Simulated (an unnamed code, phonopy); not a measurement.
```json
{"subject": "W (Tungsten, Im-3m): a volume series of phonon spectra", "lattice_ang": [[-1.5772, 1.5772, 1.5772], [1.5772, -1.5772, 1.5772], [1.5772, 1.5772, -1.5772]], "atoms": [["W", 0.0, 0.0, 0.0]], "method": "DFT PBEsol, scalar-relativistic, plane waves, PAW; PAW set soft_1", "program": "unnamed code and phonopy 4.10.0", "settings_of_one_run": "cutoff 420 eV, 20×20×20 k-mesh, Methfessel-Paxton occupations, smearing width 0.2 eV, search for lower states off, 4×4×4 q-mesh, PAW set soft 1", "cost": "14 runs, 7.4 min in all on 8 threads of Arm Neoverse V1, shared host (the runs of this entry)", "notes": "The program’s warnings: eigensolver not converged. The fit leaves out the electrons’ free energy, which adds to C_P and to the expansion of a metal at high temperature.", "results": {"volume_expansion_coefficient_at_300_k": "13.27 1e-6/K", "isothermal_bulk_modulus_at_300_k": "318.8 GPa", "c_p_at_300_k": "23.87 J/mol-atom/K", "grueneisen_parameter_at_300_k": "1.696", "mean_mode_grueneisen_parameter_at_300_k": "1.68"}}
```

[Logs are printed without paths, hosts, clocks, repeated set-up lines and the standing remarks that a program may print on its own settings, such as how far it seeks lower states.]

[Hosts, paths, dates, database ids (printed as entryN), source tags and the programs' standing remarks are cut or masked in the printed files.]

[A step with changed settings may run another functional than the one named; its input shows which.]
